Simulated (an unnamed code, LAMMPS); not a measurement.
**A ladder of settings on amorphous Zn25Hg15S40 (80 atoms)**

Aim: see how far forces, energy and pressure of amorphous Zn25Hg15S40 (80 atoms) move when the settings change, and what each change costs. A setting counts as converged where the r.m.s. difference of forces stays under 1 % of the r.m.s. force.

Method: Kohn-Sham DFT, PBE, PAW (set soft_2), plane waves, in the unnamed code.

## 1. The starting structure

The cell holds 80 atoms: 25 Zn, 15 Hg and 40 S. Cell: a = 12.129 Å, b = 12.129 Å, c = 12.129 Å, α = 90.0°, β = 90.0°, γ = 90.0°. 80 atoms (25 Zn, 15 Hg, 40 S) placed at random at 5.51 g/cm³, melted at 2500 K for 10 ps at fixed volume with the Stillinger-Weber II-VI potential (Zhou et al., Phys. Rev. B 88, 085309 (2013)). Quenched from 2500 K to 300 K at 3 K/ps and fixed volume, held 5 ps, then minimised at fixed cell.

Limits known from the start: The quench rate of 3 K/ps far exceeds what a furnace or splat quench reaches, so expect more defects and frozen-in strain than in a real sample. The network of bonds at the start is that of the classical potential that made the cell, and needn't be the one that DFT or experiment would give. Only the Γ point is sampled, in a cell whose shortest periodic width is 12 Å. Spin–orbit coupling is left out, which matters for the levels of the heavy elements.

## 2. How the cell was made

A classical potential makes the cell.

This step: classical MD, Stillinger-Weber II-VI potential (Zhou et al., Phys. Rev. B 88, 085309 (2013)) (LAMMPS 22 Jul 2025 - Update 4).

Contents of in.lmp:

```
# melt-quench of Zn25Hg15S40
units metal
atom_style atomic
boundary p p p
region box block 0 12.1288 0 12.1288 0 12.1288
create_box 3 box
mass 1 65.3800   # Zn
mass 2 200.5920   # Hg
mass 3 32.0600   # S
create_atoms 1 random 25 544596 NULL overlap 2.03 maxtry 2000
create_atoms 2 random 15 544603 NULL overlap 2.03 maxtry 2000
create_atoms 3 random 40 544610 NULL overlap 2.03 maxtry 2000
pair_style sw
pair_coeff * * CdTeZnSeHgS0.sw Zn Hg S
neigh_modify delay 0 every 1 check yes
thermo_style custom step time temp pe press density
thermo_modify norm yes
timestep 0.001
thermo 100
min_style cg
minimize 1e-4 1e-4 200 2000
reset_timestep 0
velocity all create 2500 544597 mom yes dist gaussian
fix lim all nve/limit 0.05
fix lan all langevin 2500 2500 0.1 544598 zero yes
thermo 500
run 1000 post no
unfix lim
unfix lan
thermo 1666
fix md all nvt temp 2500 2500 0.1
run 10000 post no
unfix md
thermo 73333
fix md all nvt temp 2500 300 0.1
run 733333 post no
unfix md
thermo 2500
fix md all nvt temp 300 300 0.1
run 5000 post no
unfix md
thermo 100
min_style cg
minimize 0 1e-3 2000 20000
write_dump all custom glass.dump id type xs ys zs modify sort id
```

Launch:

```
$ lmp -in in.lmp -log none -nocite
```

Numbers of over 12 decimals in the logs are rounded to 6 here.

Log:

```text
LAMMPS (22 Jul 2025 - Update 4)
Created orthogonal box = (0 0 0) to (12.1288 12.1288 12.1288)
Created 25 atoms
Created 15 atoms
Created 40 atoms
   Step          Time           Temp          PotEng         Press         Density
         0   0              0              2.046532       950998.05      5.5149436
        90   0.09           0             -2.2076014      8116.6274      5.5149436
Minimization stats:
  Stopping criterion = energy tolerance
  Energy initial, next-to-last, final =
      2.04653201887863  -2.20739215705217  -2.20760142949225
  Force two-norm initial, final = 181.22787 0.61900049
  Iterations, force evaluations = 90 125
   Step          Time           Temp          PotEng         Press         Density
         0   0              2500          -2.2076014      23399.231      5.5149436
       500   0.5            2462.3929     -1.8761571      68906.836      5.5149436
      1000   1              2707.0321     -1.8809355      65476.307      5.5149436
   Step          Time           Temp          PotEng         Press         Density
      1000   1              2707.0321     -1.8809355      65476.307      5.5149436
      1666   1.666          2376.4625     -1.9011147      60365.194      5.5149436
      3332   3.332          2745.6275     -1.8928387      66485.01       5.5149436
      4998   4.998          2391.0847     -1.8672581      63396.18       5.5149436
      6664   6.664          2529.1337     -1.8780239      67229.727      5.5149436
      8330   8.33           2549.3188     -1.9673445      56095.719      5.5149436
      9996   9.996          2367.3491     -1.8467476      71118.144      5.5149436
[... 1 line left out ...]
   Step          Time           Temp          PotEng         Press         Density
[... 12 lines left out ...]
   Step          Time           Temp          PotEng         Press         Density
[... 2 lines left out ...]
    747500   747.5          325.8836      -2.4419033      21822.475      5.5149436
    749333   749.333        249.04827     -2.4507007      12463.963      5.5149436
   Step          Time           Temp          PotEng         Press         Density
    749333   749.333        249.04827     -2.4507007      12463.964      5.5149436
    749381   749.381        249.04827     -2.4837825      11859.259      5.5149436
Minimization stats:
  Stopping criterion = force tolerance
  Energy initial, next-to-last, final =
     -2.45070068182649  -2.48378253799377   -2.4837825386882
  Force two-norm initial, final = 8.7180488 0.00096392304
  Iterations, force evaluations = 48 96
```

## 3. Plane-wave single point

This run is the reference for what follows, at a cutoff of 420 eV.

Contents of input.yaml:

```yaml
crystal:
  lattice:
    - [12.1288, 0.0, 0.0]
    - [0.0, 12.1288, 0.0]
    - [0.0, 0.0, 12.1288]
  atoms:
    - { symbol: Zn, position: [0.28532, 0.42252, 0.32025] }
    - { symbol: Zn, position: [0.21558, 0.66047, 0.50176] }
    - { symbol: Zn, position: [0.96623, 0.5571, 0.33064] }
    - { symbol: Zn, position: [0.44673, 0.21633, 0.91305] }
    - { symbol: Zn, position: [0.64138, 0.0851, 0.73188] }
    - { symbol: Zn, position: [0.08002, 0.06045, 0.95574] }
    - { symbol: Zn, position: [0.96614, 0.08829, 0.67174] }
    - { symbol: Zn, position: [0.96632, 0.58281, 0.6557] }
    - { symbol: Zn, position: [0.30667, 0.13734, 0.17343] }
    - { symbol: Zn, position: [0.89249, 0.83936, 0.84431] }
    - { symbol: Zn, position: [0.05578, 0.33867, 0.12042] }
    - { symbol: Zn, position: [0.61577, 0.7885, 0.9197] }
    - { symbol: Zn, position: [0.97109, 0.07917, 0.22872] }
    - { symbol: Zn, position: [0.42778, 0.87488, 0.63841] }
    - { symbol: Zn, position: [0.32705, 0.40589, 0.64217] }
    - { symbol: Zn, position: [0.08102, 0.29635, 0.4749] }
    - { symbol: Zn, position: [0.28079, 0.10162, 0.69487] }
    - { symbol: Zn, position: [0.95571, 0.84248, 0.46518] }
    - { symbol: Zn, position: [0.79504, 0.31563, 0.27387] }
    - { symbol: Zn, position: [0.81419, 0.21677, 0.96269] }
    - { symbol: Zn, position: [0.50197, 0.60256, 0.46397] }
    - { symbol: Zn, position: [0.05477, 0.80771, 0.14856] }
    - { symbol: Zn, position: [0.33519, 0.90412, 0.95351] }
    - { symbol: Zn, position: [0.19148, 0.98189, 0.43323] }
    - { symbol: Zn, position: [0.10422, 0.3172, 0.81346] }
    - { symbol: Hg, position: [0.4691, 0.1768, 0.45184] }
    - { symbol: Hg, position: [0.86185, 0.55782, 0.00991] }
    - { symbol: Hg, position: [0.60729, 0.04042, 0.14139] }
    - { symbol: Hg, position: [0.38907, 0.69455, 0.16325] }
    - { symbol: Hg, position: [0.7203, 0.79327, 0.61246] }
    - { symbol: Hg, position: [0.47926, 0.88761, 0.32497] }
    - { symbol: Hg, position: [0.81808, 0.34532, 0.5979] }
    - { symbol: Hg, position: [0.14557, 0.82075, 0.72999] }
    - { symbol: Hg, position: [0.72612, 0.74695, 0.23956] }
    - { symbol: Hg, position: [0.73718, 0.07461, 0.42005] }
    - { symbol: Hg, position: [0.35164, 0.38736, 0.00581] }
    - { symbol: Hg, position: [0.64566, 0.42333, 0.77209] }
    - { symbol: Hg, position: [0.40737, 0.60823, 0.81523] }
    - { symbol: Hg, position: [0.58384, 0.43522, 0.16954] }
    - { symbol: Hg, position: [0.15942, 0.62389, 0.91296] }
    - { symbol: S, position: [0.571, 0.82173, 0.11274] }
    - { symbol: S, position: [0.68779, 0.6025, 0.89502] }
    - { symbol: S, position: [0.42181, 0.06265, 0.0348] }
    - { symbol: S, position: [0.3388, 0.60442, 0.35702] }
    - { symbol: S, position: [0.61866, 0.20832, 0.28186] }
    - { symbol: S, position: [0.11591, 0.15464, 0.12294] }
    - { symbol: S, position: [0.3016, 0.30884, 0.47871] }
    - { symbol: S, position: [0.34704, 0.04824, 0.34099] }
    - { symbol: S, position: [0.78709, 0.13914, 0.61339] }
    - { symbol: S, position: [0.25326, 0.84277, 0.55559] }
    - { symbol: S, position: [0.81304, 0.46289, 0.40979] }
    - { symbol: S, position: [0.96337, 0.8959, 0.65992] }
    - { symbol: S, position: [0.13312, 0.1169, 0.56296] }
    - { symbol: S, position: [0.02604, 0.39005, 0.64454] }
    - { symbol: S, position: [0.14779, 0.4232, 0.9736] }
    - { symbol: S, position: [0.96526, 0.65624, 0.84196] }
    - { symbol: S, position: [0.29855, 0.2698, 0.77934] }
    - { symbol: S, position: [0.91497, 0.67173, 0.1789] }
    - { symbol: S, position: [0.62996, 0.57618, 0.31687] }
    - { symbol: S, position: [0.22678, 0.76966, 0.05298] }
    - { symbol: S, position: [0.92435, 0.19693, 0.37127] }
    - { symbol: S, position: [0.53504, 0.78833, 0.50401] }
    - { symbol: S, position: [0.39458, 0.31393, 0.19932] }
    - { symbol: S, position: [0.46812, 0.06503, 0.63414] }
    - { symbol: S, position: [0.76675, 0.59051, 0.64057] }
    - { symbol: S, position: [0.96751, 0.91283, 0.00709] }
    - { symbol: S, position: [0.20986, 0.98618, 0.83452] }
    - { symbol: S, position: [0.21292, 0.57174, 0.68598] }
    - { symbol: S, position: [0.86597, 0.35915, 0.09105] }
    - { symbol: S, position: [0.08988, 0.41053, 0.29664] }
    - { symbol: S, position: [0.47749, 0.5582, 0.02337] }
    - { symbol: S, position: [0.7726, 0.86884, 0.40647] }
    - { symbol: S, position: [0.02088, 0.6621, 0.48201] }
    - { symbol: S, position: [0.49755, 0.50586, 0.63979] }
    - { symbol: S, position: [0.97323, 0.17621, 0.84854] }
    - { symbol: S, position: [0.71029, 0.90728, 0.793] }
    - { symbol: S, position: [0.81406, 0.0731, 0.09873] }
    - { symbol: S, position: [0.04912, 0.92183, 0.31078] }
    - { symbol: S, position: [0.63948, 0.23076, 0.86172] }
    - { symbol: S, position: [0.44519, 0.80811, 0.82394] }
kpoints:
  mp_grid: { grid: [1, 1, 1] }
hamiltonian:
  xc: pbe
scf:
  occupations: { method: fermi_dirac, width: 0.05 }
output:
  forces: true
  stress: true
  populations: intrinsic
  dos:
    method: { smearing: { sigma: 0.15 } }
    de: 0.1
    projected: { site_lists: { Hg: [Hg], S: [S], Zn: [Zn] } }
  eigenvalues: true
  bader: true
  write_density: true
  write_potential: true
  volumetric_format: npy
```

Launch:

```
$ dft run input.yaml --threads 8 --pin off --max-ram 15872MiB --backend cpu --events-out ev --progress --plain --runs-dir out
```

Log:

```text
Engine: dft, x86_64-unknown-linux-gnu
Pseudopotentials: kind: paw
Pseudopotential: Zn, paw, valence charge 12, recommended cutoff 420 eV (normal), Zn.paw
Pseudopotential: Hg, paw, valence charge 20, recommended cutoff 420 eV (normal), Hg.paw
Pseudopotential: S, paw, valence charge 6, recommended cutoff 420 eV (normal), S.paw
[... 5 lines on functional and potentials left out ...]
Crystal: 80 atoms, lattice volume = 1784.241 Å³
Basis set: ecut = 420 eV, 34889 PW (Γ), exchange–correlation on 180×180×180 points (8 copies of the dense FFT grid, shifted against one another)
Bands: 504, of which v1, the nominal top of the filled ones, is band 420 counted from 1 (419 counted from 0)
Symmetry: 1 space group operations
Space group: P1 (ITA 1), of the structure as read, at distance tolerance 1.2e-4 Å
k-points: 1
[... 7 lines on functional and potentials left out ...]
Initial density: superposition of atomic densities (neutral atoms: chi_scale 0, normalization atom), corrected by the library's trained network
Initial wavefunctions: pseudopotential atomic-orbital guess
Functional: x = pbe(κ = 0.804, μ = 0.219515), c = pbe(β = 0.066725)
SCF iter   1: F=—  HF=-326287.300554 eV  |F-HF|=—  |Δ(HF+E_count)|=         —  Δρ=3.25e-3  dr2=7.74e-1  ethr=1.77e-3  ⟨swp⟩=6.0  Hψ=1813  notcnv=0  defer=25
preconditioner: auto → LDOS  [metal: Δε(μ)=0.108 eV  Ē_g=9.906 eV  σ=0.050 eV  W_gap=0.49  n_scr=436 (ndim 8)  ℏωp=23.6 eV  f_vac=0.070  D(μ)=18.60/eV (n_scr^D=80)  β→1.0]
SCF iter   2: F=—  HF=-326287.358135 eV  |F-HF|=—  |Δ(HF+E_count)|=   5.76e-2  Δρ=3.10e-3  dr2=9.05e-1  ethr=9.22e-5  ⟨swp⟩=3.0  Hψ=1008  notcnv=0  defer=69
SCF iter   3: F=—  HF=-326287.241938 eV  |F-HF|=—  |Δ(HF+E_count)|=   1.16e-1  Δρ=1.23e-3  dr2=9.45e-2  ethr=9.22e-5  ⟨swp⟩=3.0  Hψ=1001  notcnv=0  defer=66
SCF iter   4: F=—  HF=-326287.226992 eV  |F-HF|=—  |Δ(HF+E_count)|=   1.49e-2  Δρ=5.90e-4  dr2=1.77e-2  ethr=1.12e-5  ⟨swp⟩=2.0  Hψ=840  notcnv=0  defer=66
SCF iter   5: F=—  HF=-326287.225303 eV  |F-HF|=—  |Δ(HF+E_count)|=   1.69e-3  Δρ=4.35e-4  dr2=8.13e-3  ethr=2.11e-6  ⟨swp⟩=2.0  Hψ=759  notcnv=0  defer=66
SCF iter   6: F=—  HF=-326287.224458 eV  |F-HF|=—  |Δ(HF+E_count)|=   8.45e-4  Δρ=3.14e-4  dr2=3.69e-3  ethr=9.68e-7  ⟨swp⟩=2.0  Hψ=758  notcnv=0  defer=66
SCF iter   7: F=—  HF=-326287.224047 eV  |F-HF|=—  |Δ(HF+E_count)|=   4.11e-4  Δρ=2.03e-4  dr2=1.56e-3  ethr=4.39e-7  ⟨swp⟩=2.0  Hψ=744  notcnv=0  defer=66
SCF iter   8: F=—  HF=-326287.223836 eV  |F-HF|=—  |Δ(HF+E_count)|=   2.10e-4  Δρ=1.22e-4  dr2=5.36e-4  ethr=1.86e-7  ⟨swp⟩=2.0  Hψ=736  notcnv=0  defer=66
SCF iter   9: F=—  HF=-326287.223746 eV  |F-HF|=—  |Δ(HF+E_count)|=   9.06e-5  Δρ=7.22e-5  dr2=2.13e-4  ethr=6.38e-8  ⟨swp⟩=2.0  Hψ=765  notcnv=0  defer=66
SCF iter  10: F=—  HF=-326287.223784 eV  |F-HF|=—  |Δ(HF+E_count)|=   3.86e-5  Δρ=5.09e-5  dr2=1.09e-4  ethr=2.53e-8  ⟨swp⟩=2.0  Hψ=754  notcnv=0  defer=66
SCF iter  11: F=—  HF=-326287.223709 eV  |F-HF|=—  |Δ(HF+E_count)|=   7.58e-5  Δρ=3.13e-5  dr2=4.14e-5  ethr=1.30e-8  ⟨swp⟩=2.0  Hψ=755  notcnv=0  defer=66
SCF iter  12: F=—  HF=-326287.227828 eV  |F-HF|=—  |Δ(HF+E_count)|=   4.12e-3  Δρ=2.08e-5  dr2=1.86e-5  ethr=4.93e-9  ⟨swp⟩=2.0  Hψ=822  notcnv=0  defer=67
SCF iter  13: F=—  HF=-326287.227826 eV  |F-HF|=—  |Δ(HF+E_count)|=   1.27e-6  Δρ=1.40e-5  dr2=8.94e-6  ethr=2.21e-9  ⟨swp⟩=2.0  Hψ=736  notcnv=0  defer=67
SCF iter  14: F=—  HF=-326287.227826 eV  |F-HF|=—  |Δ(HF+E_count)|=   7.01e-7  Δρ=9.40e-6  dr2=3.92e-6  ethr=1.06e-9  ⟨swp⟩=3.0  Hψ=776  notcnv=0  defer=67
SCF iter  15: F=—  HF=-326287.227825 eV  |F-HF|=—  |Δ(HF+E_count)|=   3.30e-7  Δρ=6.29e-6  dr2=1.64e-6  ethr=4.67e-10  ⟨swp⟩=2.0  Hψ=492  notcnv=0  defer=67
SCF iter  16: F=—  HF=-326287.227825 eV  |F-HF|=—  |Δ(HF+E_count)|=   1.56e-7  Δρ=3.91e-6  dr2=5.54e-7  ethr=1.96e-10  ⟨swp⟩=2.0  Hψ=755  notcnv=0  defer=67
SCF iter  17: F=—  HF=-326287.227825 eV  |F-HF|=—  |Δ(HF+E_count)|=   4.74e-8  Δρ=2.40e-6  dr2=2.19e-7  ethr=6.59e-11  ⟨swp⟩=2.0  Hψ=744  notcnv=0  defer=67
SCF iter  18: F=-326287.227825 eV  HF=-326287.227825 eV  |F-HF|=8.44e-8  |Δ(HF+E_count)|=   7.10e-9  Δρ=1.58e-6  dr2=9.98e-8  ethr=1.19e-11  ⟨swp⟩=14.0  Hψ=3781  notcnv=0
SCF 1 converged in 18 iterations: F = -326287.227825 eV  dr2 = 9.98e-8
  greatest PAW one-centre occupation: 1.000 electrons in one spin orbital (limit 2), on the Hg atom at site 35 (counted from 0), in its partial waves of l = 0
SCF converged after 18 iterations
Free energy (F): -326287.227825 eV
Harris-Foulkes:  -326287.227825 eV  (|F-HF|=8.44e-8)
Internal energy: -326287.063673 eV  (E = F + TS)
E sigma→0 (E₀):  -326287.145749 eV
Entropy (-TS):   -0.164152 eV (-2.052 meV/atom)
Fermi energy:    7.171231 eV
--- Per-component energies (eV) ---
  E_band       = -7556.076986
  E_kinetic    = 16550.785979
  E_local      = -106444.811742  (includes V_loc(G=0)·N_el)
  E_nonlocal   = 17615.280541
  E_hartree    = 45087.165015
  E_xc         = -10583.233415
  E_vxc        = -8681.715204  (∫ρ·V_xc dr)
  E_paw        = -218896.408994  (= ΣΔE_a)
  E_vpaw       = -16769.959778  (= ΣTr[D̂ρ^β])
  E_aug_tail   = 0.005063  (compensation charges beyond the density's cutoff)
  E_ewald      = -69615.846119
  E_smearing   = -0.164152  (= −TS)
  E_closure    = 0.000000  (closes the sum)
  Σ components = -326287.227825   (vs F -326287.227825, Δ=0.00e0)
--- Forces (eV/Å), atoms counted from 1 ---
  atom   1  Zn    -0.07983202    -0.11640829     0.14177965
  atom   2  Zn     0.02196271     0.00356200     0.09818990
  atom   3  Zn    -0.10566582    -0.24206090     0.03357574
  atom   4  Zn     0.11395990    -0.68181675    -0.23596257
  atom   5  Zn     0.12488698    -0.18513305    -0.08830059
  atom   6  Zn    -0.23060043    -0.19568034     0.20153407
  atom   7  Zn     0.34991174    -0.21373735    -0.05193966
  atom   8  Zn    -0.32163734    -0.17126418    -0.08143606
  atom   9  Zn    -0.19164430     0.16441320     0.08357831
  atom  10  Zn     0.05027198     0.25078601    -0.08040207
  atom  11  Zn    -0.00832539    -0.07863439     0.37157246
  atom  12  Zn     0.12277209    -0.15128717    -0.28613380
  atom  13  Zn    -0.21707305     0.20233179     0.15821869
  atom  14  Zn     0.02146084    -0.15106274    -0.19148244
[...]
atom  79  S     -0.36009548     0.27563890     0.28487728
  atom  80  S     -0.14548465     0.59365486     0.02664047
  max |Σ_I F_I| component: 3.12e-5 eV/Å
--- Stress (GPa, compression-positive) ---
        0.756409       0.400955      -0.453608
        0.400955       0.904426       0.360168
       -0.453608       0.360168      -1.228567
  P = ⅓ Tr σ = 0.1441 GPa (1.441 kbar)
--- Band table (eV) ---
  k-point 0: bands = ["-107.9318", "-107.8171", "-107.7833", "-107.6446", [... 488 levels ...], "12.6000", "12.6275", "12.6729", "12.7072", "12.7284", "12.7902", "12.8268", "12.8448", "12.8649", "12.9264", "12.9456", "12.9984"]
--- intrinsic populations: 80 sites ---
  site symbol       q [e]
     0     Zn     10.7686
     1     Zn     10.7790
     2     Zn     10.7548
[...]
79      S      7.1859
  spilling = -0.000000 (of n_electrons = 840.000000)
--- Bader charges: 80 sites ---
  site symbol  charge [e]  shift [e]
     0     Zn      0.8633     0.0021
     1     Zn      0.8760     0.0012
     2     Zn      0.8805     0.0023
[...]
79      S     -0.7748     0.0003
  estimated error of the sums over rays = 4.9e-4 e
```

Wall time 2.9 min (8 threads of Intel Xeon Platinum 8259CL at 2.50GHz (Skylake/Cascade Lake), shared host); peak memory 2.9 GiB.

Reading the cycles: dr2 is the Hartree energy of the density residual (eV), the measure of convergence; HF is the Harris–Foulkes estimate of the energy, which meets the free energy F at convergence.

The run gave:

| Item | Value |
| --- | --- |
| free energy | -326287.2278 eV |
| free energy per atom | -4078.5903 eV/atom |
| SCF cycles | 18 |
| pressure | 0.1441 GPa |
| r.m.s. force component | 0.2919 eV/Å |
| longest force | 1.1 eV/Å |
| Fermi energy | 7.171 eV |
| levels partly filled by over 2 per cent | 3 |

The r.m.s. force component of 0.29 eV/Å and the pressure of 0.14 GPa set the scale for the differences below.

(Part 1 of 3 ends here.)

[Logs are printed without paths, hosts, clocks, repeated set-up lines and the standing remarks that a program may print on its own settings, such as how far it seeks lower states.]

[Hosts, paths, dates, database ids (printed as entryN), source tags and the programs' standing remarks are cut or masked in the printed files.]
